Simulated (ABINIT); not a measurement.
Two runs on Diamond (Fd-3m, 2 atoms a cell).

```
C
1.0
     0.00000    1.78337    1.78337
     1.78337    0.00000    1.78337
     1.78337    1.78337    0.00000
C
2
Direct
  0.00000 0.00000 0.00000
  0.25000 0.25000 0.25000
```

The cell and positions come from the Crystallography Open Database and are kept as given unless a step says otherwise.

The first (ABINIT, G0W0 on PBE, norm-conserving files, 6×6×6 mesh, 56 bands, screening to 217.7 eV, Godby-Needs plasmon pole) moved the gap on the mesh from 4.21 eV to 5.48 eV.

What gap does the second give (ABINIT, self-consistent COHSEX on PBE, norm-conserving files, 6×6×6 mesh, 56 bands, screening to 217.7 eV, static, carried to self-consistency)?

6.75 eV, that is +1.27 eV from the first. The static self-energy lacks the factor Z, and iterating it weakens the screening, so it overshoots.

The 6×6×6 mesh is coarse for this cell, which bears on the long-range parts of exchange and screening.

In the updated screening the q = 0 part is built from Kohn-Sham bands under a rigid shift, the other q from the quasiparticle levels.

Wall times in the study that this comes from, which may hold more runs than are used here (ABINIT, PBE, C, 2 atoms, cutoff 37 Ha), all on 4 MPI ranks of Arm Neoverse V2, shared host:

| run | k-mesh | bands | screening cutoff | frequencies | runs | wall time |
| --- | --- | --- | --- | --- | --- | --- |
| SCF | 10×10×10 | – | – | – | 1 | 3.4 s |
| states at fixed density | 6×6×6 | 64 | – | – | 1 | 4.2 s |
| screening | 6×6×6 | 56 | 8 Ha | plasmon pole | 1 | 6.6 s |
| G0W0 self-energy | 6×6×6 | 56 | 8 Ha | plasmon pole | 1 | 2.3 s |
| self-consistent COHSEX self-energy, one cycle | 6×6×6 | 56 | 8 Ha | – | 5 | 29 to 30 s each |
| screening, one cycle | 6×6×6 | 56 | 8 Ha | – | 8 | 1.5 to 6.2 s each |

Each time is that of one step. Some steps read the files of earlier runs, which need not all be listed here.

[Paths, hosts, dates, memory and timing lines, banners, echoed tables and standing remarks are left out of the program output.]

[Logs are printed without paths, hosts, clocks, repeated set-up lines and the standing remarks that a program may print on its own settings, such as how far it seeks lower states.]

[Runs of the session that timed out or met a known fault of the program may be left out.]

[Hosts, paths, dates, database ids (printed as entryN), source tags and the programs' standing remarks are cut or masked in the printed files.]

[G0W0 gaps are taken among the corrected bands and points alone; a level outside them can change the order at an edge.]

[Where the unnamed code stands beside ABINIT at settings called matched, ABINIT's density can come from a denser mesh and the files from another edition; pairs whose starting gaps differed by over 0.03 eV were left out, so agreement reads better than it is.]
